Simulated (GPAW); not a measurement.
# Near-edge structure at the O K edge of NaHO (P2_1), part 2 of 2

What does one-electron theory with a core hole give for the O K edge of NaHO (P2_1)?

GPAW 26.7.0; X-ray absorption from dipole matrix elements to empty bands, plane-wave PAW LDA.

So far. Step 5 (Spectrum with FCH, O atom 3): Main maxima below 24 eV (height): 5.8 eV (2.49), 13.5 eV (0.90) and 20.3 eV (1.04).  Step 5 (Spectrum with FCH, O atom 3): The hole costs E(hole) − E(ground) = 531.86 eV, and the lowest empty level of the hole cell on the spectrum's mesh lies at 3.10 eV, which puts the zero at 534.96 eV. One term is added: -8.83 eV, since the hole is spin-paired here and a spin-polarised one costs that much less in the free atom (computed apart). The photon energy is then 526.13 eV.

## Step 6: Excitation energy, O atom 3

With the excited electron kept in the cell the system stays neutral, and the energy difference is an excitation energy by itself. In a small cell that electron takes up a good share of the lowest empty band, or all of one, which shifts the value from the true onset.

Changed against the first core-hole run: core hole to XCH, with the smearing that suits a partly filled band.

Contents of scf.py:

```python
import numpy as np
from ase import Atoms
from ase.parallel import parprint, paropen
from gpaw import GPAW, PW, FermiDirac, Mixer, MixerDif, setup_paths
from gpaw.test import gen
setup_paths.insert(0, '.')
gen('O', name='fch1s', xcname='LDA', corehole=(1, 0, 1), write_xml=True)
from gpaw.mpi import world
world.barrier()

atoms = Atoms('Na4O4H4',
    cell=[[-3.42586997, 3.3464428, 0],
     [-3.42586997, -3.3464428, 0],
     [1.85124672, 0, 5.05565968]],
    scaled_positions=[[0.07522427, 0.77862093, 0.69438083],
     [0.57522427, 0.27862093, 0.69438083],
     [0.47137907, 0.67477572, 0.30561917],
     [0.97137907, 0.17477572, 0.30561917],
     [0.93892385, 0.66512115, 0.23872416],
     [0.43892385, 0.16512114, 0.23872416],
     [0.58487886, 0.81107615, 0.76127584],
     [0.08487885, 0.31107615, 0.76127584],
     [0.98244862, 0.55289468, 0.07654379],
     [0.48244862, 0.05289468, 0.07654379],
     [0.69710532, 0.76755138, 0.92345621],
     [0.19710532, 0.26755138, 0.92345621]],
    pbc=True)
atoms.calc = calc = GPAW(legacy_gpaw=True, mode=PW(500, force_complex_dtype=True), xc='LDA', setups={4: 'fch1s'},
    kpts={'size': (4, 4, 4), 'gamma': True}, occupations=FermiDirac(0.04),
    charge=-1, mixer=Mixer(0.1, 5, 50), maxiter=150,
    convergence={'density': 0.0001, 'eigenstates': 1e-6}, txt='scf.txt')
energy = atoms.get_potential_energy() + calc.get_reference_energy()
ef = calc.get_fermi_level()
out = dict(energy=energy, fermi=ef, forces=atoms.get_forces().tolist())
parprint(f'all-electron energy {energy:.4f} eV, Fermi level {ef:.4f} eV')
ev = np.array([[calc.get_eigenvalues(k, s) for k in range(len(calc.get_ibz_k_points()))] for s in range(calc.get_number_of_spins())])
out['homo'], out['lumo'], out['counts'] = ev[ev < ef].max(), ev[ev > ef].min(), sorted(set((ev < ef).sum((0, 2)).tolist()))
out['filled'] = (ev[:, 0] < ef).sum(1).tolist()
import json
with paropen('out.json', 'w') as f:
    json.dump(out, f)
```

Run with:

```console
OMP_NUM_THREADS=1 mpirun -n 4 gpaw python scf.py
```

Elapsed: 20 s, on 4 MPI ranks of AMD EPYC 7R43, shared host; peak memory 0.24 GiB.

The total-energy difference is 536.18 eV. With the free-atom term of -8.83 eV for this edge, the photon energy is 527.35 eV.

## Step 7: Reference energy of the cell

The cell and mesh change for the next run, so it gets a reference energy of its own.

Contents of scf.py:

```python
import numpy as np
from ase import Atoms
from ase.parallel import parprint, paropen
from gpaw import GPAW, PW, FermiDirac, Mixer, MixerDif, setup_paths
from gpaw.test import gen
setup_paths.insert(0, '.')
gen('O', name='nch1s', xcname='LDA', corehole=(1, 0, 0), write_xml=True)
from gpaw.mpi import world
world.barrier()

atoms = Atoms('Na2O2H2',
    cell=[[0, -3.3464428, 0],
     [-3.42586997, 0, 0],
     [1.57462326, 0, -5.05565968]],
    scaled_positions=[[0.70339665, 0.15946437, 0.30561917],
     [0.20339665, 0.84053563, 0.69438083],
     [0.72619729, 0.36532084, 0.76127584],
     [0.22619729, 0.63467916, 0.23872416],
     [0.57044606, 0.45879951, 0.92345621],
     [0.07044606, 0.54120049, 0.07654379]],
    pbc=True)
atoms.calc = calc = GPAW(legacy_gpaw=True, mode=PW(500, force_complex_dtype=True), xc='LDA', setups={2: 'nch1s'},
    kpts={'size': (5, 6, 4), 'gamma': True}, occupations=FermiDirac(0.02),
    charge=0, mixer=Mixer(0.1, 5, 50), maxiter=150,
    convergence={'density': 0.0001, 'eigenstates': 1e-6}, txt='scf.txt')
energy = atoms.get_potential_energy() + calc.get_reference_energy()
ef = calc.get_fermi_level()
out = dict(energy=energy, fermi=ef, forces=atoms.get_forces().tolist())
parprint(f'all-electron energy {energy:.4f} eV, Fermi level {ef:.4f} eV')
ev = np.array([[calc.get_eigenvalues(k, s) for k in range(len(calc.get_ibz_k_points()))] for s in range(calc.get_number_of_spins())])
out['homo'], out['lumo'], out['counts'] = ev[ev < ef].max(), ev[ev > ef].min(), sorted(set((ev < ef).sum((0, 2)).tolist()))
out['filled'] = (ev[:, 0] < ef).sum(1).tolist()
import json
with paropen('out.json', 'w') as f:
    json.dump(out, f)
```

It took 12 s on 4 MPI ranks; peak memory 0.19 GiB.

## Step 8: Spectrum with FCH, O atom 3

A smaller cell brings the holes closer; here they are 3.3 Å apart.

Changed against the first core-hole run: supercell atoms from 12 to 6; the field's mesh follows (4×4×4 to 5×6×4).

Contents of xas.py:

```python
import numpy as np
from ase import Atoms
from ase.parallel import parprint, paropen
from gpaw import GPAW, PW, FermiDirac, Mixer, MixerDif, setup_paths
from gpaw.test import gen
setup_paths.insert(0, '.')
gen('O', name='fch1s', xcname='LDA', corehole=(1, 0, 1), write_xml=True)
from gpaw.mpi import world
world.barrier()

atoms = Atoms('Na2O2H2',
    cell=[[0, -3.3464428, 0],
     [-3.42586997, 0, 0],
     [1.57462326, 0, -5.05565968]],
    scaled_positions=[[0.70339665, 0.15946437, 0.30561917],
     [0.20339665, 0.84053563, 0.69438083],
     [0.72619729, 0.36532084, 0.76127584],
     [0.22619729, 0.63467916, 0.23872416],
     [0.57044606, 0.45879951, 0.92345621],
     [0.07044606, 0.54120049, 0.07654379]],
    pbc=True)
atoms.calc = calc = GPAW(legacy_gpaw=True, mode=PW(500, force_complex_dtype=True), xc='LDA', setups={2: 'fch1s'},
    kpts={'size': (5, 6, 4), 'gamma': True}, occupations=FermiDirac(0.02),
    charge=0, mixer=Mixer(0.1, 5, 50), maxiter=150,
    convergence={'density': 0.0001, 'eigenstates': 1e-6}, txt='scf.txt')
energy = atoms.get_potential_energy() + calc.get_reference_energy()
ef = calc.get_fermi_level()
out = dict(energy=energy, fermi=ef, forces=atoms.get_forces().tolist())
parprint(f'all-electron energy {energy:.4f} eV, Fermi level {ef:.4f} eV')
ev = np.array([[calc.get_eigenvalues(k, s) for k in range(len(calc.get_ibz_k_points()))] for s in range(calc.get_number_of_spins())])
out['homo'], out['lumo'], out['counts'] = ev[ev < ef].max(), ev[ev > ef].min(), sorted(set((ev < ef).sum((0, 2)).tolist()))
out['filled'] = (ev[:, 0] < ef).sum(1).tolist()

from ase.units import Ha
from gpaw.xas import dipole_matrix_elements
nb = int(calc.get_number_of_electrons() / 2) + 38
top = nb
nscf = calc.fixed_density(kpts={'size': (7, 7, 5), 'gamma': True},
    convergence={'eigenstates': 1.0}, txt='nscf.txt')
nscf.diagonalize_full_hamiltonian(nbands=nb)
cell = atoms.cell.array
ops = [cell.T @ U.T @ np.linalg.inv(cell.T) for U in nscf.wfs.kd.symmetry.op_scc]
filled = [14]  # bands filled in the ground state, by spin
E = np.arange(-6, 34, 0.1)
fwhm = np.interp(E, [4, 25], [0.9, 3.5])
Y, X, zero, highest = 0, 0, 1e9, 1e9
for spin in range(nscf.get_number_of_spins()):
    wfs = nscf.wfs
    mine = wfs.bd.get_slice()  # this rank's bands
    A = dipole_matrix_elements(wfs.setups[2])
    eps = np.zeros((wfs.kd.nibzkpts, nb))
    d = np.zeros((3, A.shape[1], wfs.kd.nibzkpts, nb), complex)
    for kpt in wfs.kpt_u:
        if kpt.s == spin and 2 in kpt.P_ani:
            eps[kpt.k, mine] = kpt.eps_n * Ha
            d[:, :, kpt.k, mine] = (kpt.weight * wfs.nspins / 2) ** 0.5 * np.inner(A, kpt.P_ani[2])
    world.sum(eps)
    world.sum(d)
    T = np.einsum('amkn,bmkn->abkn', d, d.conj()).real
    T = sum(np.einsum('ai,ijkn,bj->abkn', R, T, R) for R in ops) / len(ops)
    empty = np.ones_like(eps, bool) & (np.arange(nb) >= filled[spin])
    zero, highest = min(zero, eps[empty].min()), min(highest, eps[:, top - 1].min())
    lines = [(eps, T, empty)] if spin == 0 else lines + [(eps, T, empty)]
for eps, T, empty in lines:
    f = np.einsum('aakn->akn', T).reshape(3, -1)
    x = eps.ravel() - zero
    w = np.interp(x, E, fwhm) / 2.35482
    g = np.exp(-0.5 * ((E[:, None] - x) / w) ** 2) / (w * (2 * np.pi) ** 0.5)
    Y = Y + (f * empty.ravel()) @ g.T
    X = X + (f * ~empty.ravel()) @ g.T
out.update(E=E.round(2).tolist(), xas=Y.tolist(), xes=X.tolist(), zero=zero, valid=highest - zero, nk=len(eps), nb=nb)
for i in range(0, len(E), 10):
    parprint(f'{E[i]:7.2f}', *(f'{v:10.3e}' for v in Y[:, i]))
import json
with paropen('out.json', 'w') as f:
    json.dump(out, f)
```

Run with:

```console
OMP_NUM_THREADS=1 mpirun -n 4 gpaw python xas.py
```

The job ended after 2.7 min (4 MPI ranks; peak memory 0.43 GiB).

These settings depart from the first run's and aren't meant as converged.

The scaled spectrum changes by 11 % r.m.s. The highest intensity below 16 eV goes from 5.8 eV (2.49) to 5.9 eV (2.64).

```csv
E (eV),first run,this run
-2.0,0.00,0.00
-0.5,0.00,0.00
1.0,0.22,0.19
2.5,0.88,0.80
4.0,1.82,1.53
5.5,2.40,2.40
7.0,1.54,1.86
8.5,0.69,0.72
10.0,0.61,0.64
11.5,0.71,0.72
13.0,0.87,0.94
14.5,0.84,0.91
16.0,0.72,0.75
17.5,0.72,0.72
19.0,0.94,0.93
20.5,1.04,1.06
22.0,0.94,0.96
23.5,0.86,0.88
25.0,0.81,0.81
26.5,0.68,0.69
28.0,0.54,0.56
29.5,0.53,0.53
31.0,0.61,0.60
```

## Step 9: Spectrum with FCH, O atom 3

Another set-up is tried: mixing parameter to 0.9 and limit of SCF steps to 50.

Changes to xas.py since step 8:

```diff
@@ -10,16 +10,22 @@
 
-atoms = Atoms('Na2O2H2',
-    cell=[[0, -3.3464428, 0],
-     [-3.42586997, 0, 0],
-     [1.57462326, 0, -5.05565968]],
-    scaled_positions=[[0.70339665, 0.15946437, 0.30561917],
-     [0.20339665, 0.84053563, 0.69438083],
-     [0.72619729, 0.36532084, 0.76127584],
-     [0.22619729, 0.63467916, 0.23872416],
-     [0.57044606, 0.45879951, 0.92345621],
-     [0.07044606, 0.54120049, 0.07654379]],
+atoms = Atoms('Na4O4H4',
+    cell=[[-3.42586997, 3.3464428, 0],
+     [-3.42586997, -3.3464428, 0],
+     [1.85124672, 0, 5.05565968]],
+    scaled_positions=[[0.07522427, 0.77862093, 0.69438083],
+     [0.57522427, 0.27862093, 0.69438083],
+     [0.47137907, 0.67477572, 0.30561917],
+     [0.97137907, 0.17477572, 0.30561917],
+     [0.93892385, 0.66512115, 0.23872416],
+     [0.43892385, 0.16512114, 0.23872416],
+     [0.58487886, 0.81107615, 0.76127584],
+     [0.08487885, 0.31107615, 0.76127584],
+     [0.98244862, 0.55289468, 0.07654379],
+     [0.48244862, 0.05289468, 0.07654379],
+     [0.69710532, 0.76755138, 0.92345621],
+     [0.19710532, 0.26755138, 0.92345621]],
     pbc=True)
-atoms.calc = calc = GPAW(legacy_gpaw=True, mode=PW(500, force_complex_dtype=True), xc='LDA', setups={2: 'fch1s'},
-    kpts={'size': (5, 6, 4), 'gamma': True}, occupations=FermiDirac(0.02),
-    charge=0, mixer=Mixer(0.1, 5, 50), maxiter=150,
+atoms.calc = calc = GPAW(legacy_gpaw=True, mode=PW(500, force_complex_dtype=True), xc='LDA', setups={4: 'fch1s'},
+    kpts={'size': (4, 4, 4), 'gamma': True}, occupations=FermiDirac(0.02),
+    charge=0, mixer=Mixer(0.9, 5, 50), maxiter=50,
     convergence={'density': 0.0001, 'eigenstates': 1e-6}, txt='scf.txt')
@@ -35,10 +41,9 @@
 from gpaw.xas import dipole_matrix_elements
-nb = int(calc.get_number_of_electrons() / 2) + 38
-top = nb
-nscf = calc.fixed_density(kpts={'size': (7, 7, 5), 'gamma': True},
-    convergence={'eigenstates': 1.0}, txt='nscf.txt')
-nscf.diagonalize_full_hamiltonian(nbands=nb)
+nb = int(calc.get_number_of_electrons() / 2) + 72
+top, nb = nb, nb + 8 + nb // 12
+nscf = calc.fixed_density(kpts={'size': (3, 3, 3), 'gamma': True}, nbands=nb,
+    convergence={'bands': top, 'eigenstates': 5e-3}, maxiter=60, txt='nscf.txt')
 cell = atoms.cell.array
 ops = [cell.T @ U.T @ np.linalg.inv(cell.T) for U in nscf.wfs.kd.symmetry.op_scc]
-filled = [14]  # bands filled in the ground state, by spin
+filled = [28]  # bands filled in the ground state, by spin
 E = np.arange(-6, 34, 0.1)
@@ -49,3 +54,3 @@
     mine = wfs.bd.get_slice()  # this rank's bands
-    A = dipole_matrix_elements(wfs.setups[2])
+    A = dipole_matrix_elements(wfs.setups[4])
     eps = np.zeros((wfs.kd.nibzkpts, nb))
@@ -53,5 +58,5 @@
     for kpt in wfs.kpt_u:
-        if kpt.s == spin and 2 in kpt.P_ani:
+        if kpt.s == spin and 4 in kpt.P_ani:
             eps[kpt.k, mine] = kpt.eps_n * Ha
-            d[:, :, kpt.k, mine] = (kpt.weight * wfs.nspins / 2) ** 0.5 * np.inner(A, kpt.P_ani[2])
+            d[:, :, kpt.k, mine] = (kpt.weight * wfs.nspins / 2) ** 0.5 * np.inner(A, kpt.P_ani[4])
     world.sum(eps)
```

Elapsed: 29 s, on 4 MPI ranks; peak memory 0.29 GiB; 1.9 min of CPU time.

The risk here was that the mixing parameter is far too large, yet the run reaches the same energy as before to within 5 meV: the setting changed the path, not the result.

This run also has another mesh (3×3×3 against 5×5×5), so the 18 % r.m.s. difference can't be laid on the changed setting alone. The highest intensity below 16 eV goes from 5.8 eV (2.49) to 5.8 eV (2.98).

## Step 10: With and without the hole

Both curves are counted from their own zero, so only the shift of weight within the empty states shows.

```csv
E (eV),no hole,FCH
-2.0,0.00,0.00
-1.0,0.00,0.00
0.0,0.01,0.02
1.0,0.15,0.22
2.0,0.45,0.82
3.0,0.69,1.00
4.0,1.12,1.82
5.0,1.21,2.23
6.0,2.02,2.45
7.0,2.45,1.54
8.0,1.77,0.93
9.0,1.05,0.61
10.0,0.88,0.61
11.0,0.88,0.68
12.0,0.88,0.75
13.0,1.02,0.87
14.0,0.97,0.88
15.0,0.85,0.79
16.0,0.75,0.72
17.0,0.67,0.69
18.0,0.72,0.78
19.0,0.89,0.94
20.0,1.06,1.04
21.0,1.10,1.02
22.0,1.05,0.94
23.0,0.97,0.88
24.0,0.93,0.84
25.0,0.89,0.81
26.0,0.82,0.73
27.0,0.71,0.62
28.0,0.60,0.54
29.0,0.55,0.52
30.0,0.56,0.56
31.0,0.61,0.61
32.0,0.65,0.63
```

With each curve scaled to its own mean, the area from −2 to 6 eV with the hole is 7.5 against 4.5, and the centre of weight from −1 to 20 eV moves by -0.7 eV, while the pattern of peaks shifts by -1.4 eV: the hole pulls the absorber's empty states down.

## Step 11: Outcome

- absorber and edge: O K, atom 3 of the ground-state input (counted from 1)
- surroundings: 1 H at 0.97 Å, 3 Na at 2.30 to 2.38 Å and 2 Na at 2.46 to 2.49 Å (6-fold, site symmetry 1)
- highest intensity below 16 eV: 5.8 eV above the zero, height 2.49
- photon energy of the zero, with the added terms: 526.1 eV (raw 535.0 eV; LDA puts this hole about 4 eV below PBE, itself good to a few eV)

**Reading.** The O K edge of atom 3, with 1 H at 0.97 Å, 3 Na at 2.30 to 2.38 Å and 2 Na at 2.46 to 2.49 Å (6-fold, site symmetry 1), has its highest intensity of the first 16 eV at 5.8 eV above the zero, near 532 eV in photon energy (LDA puts this hole about 4 eV below PBE, itself good to a few eV), 2.5 times the mean level of the first 20 eV (Gaussian full width 0.9 eV up to 4 eV, rising linearly to 3.5 eV at 25 eV). With each curve scaled to its own mean, the area from −2 to 6 eV with the hole is 7.5 against 4.5, and the centre of weight from −1 to 20 eV moves by -0.7 eV, while the pattern of peaks shifts by -1.4 eV: the hole pulls the absorber's empty states down. The neutral-cell energy lies +1.2 eV from the charged-cell zero, a gap made of the charged-cell error and of where the added electron settles. A cell with holes 3.3 Å apart changes the curve by 11 % r.m.s. (7 % after the best shift). At the O K edge of atom 3 polarisation matters most near 5.4 eV, where the curves differ by 2.3 on this scale. The holes are only 4.8 Å apart, so the shape is probably not converged with cell size; no larger cell was run here. The mesh is coarse (0.27 Å⁻¹ between points), so small maxima may be mesh ripples. The structure is a computed Materials Project entry and may be a hypothetical form.

[Logs are printed without paths, hosts, clocks, repeated set-up lines and the standing remarks that a program may print on its own settings, such as how far it seeks lower states.]

[Hosts, paths, dates, database ids (printed as entryN), source tags and the programs' standing remarks are cut or masked in the printed files.]

[Lists of maxima count a maximum above −3 eV only where it reaches 4 % of the highest in the window and stands out from its surroundings by 2 % of it (1.5 % where it reaches 55 %); shoulders and weaker maxima are passed over, and of the rest the first, up to two pre-edge ones and the few strongest are named.]
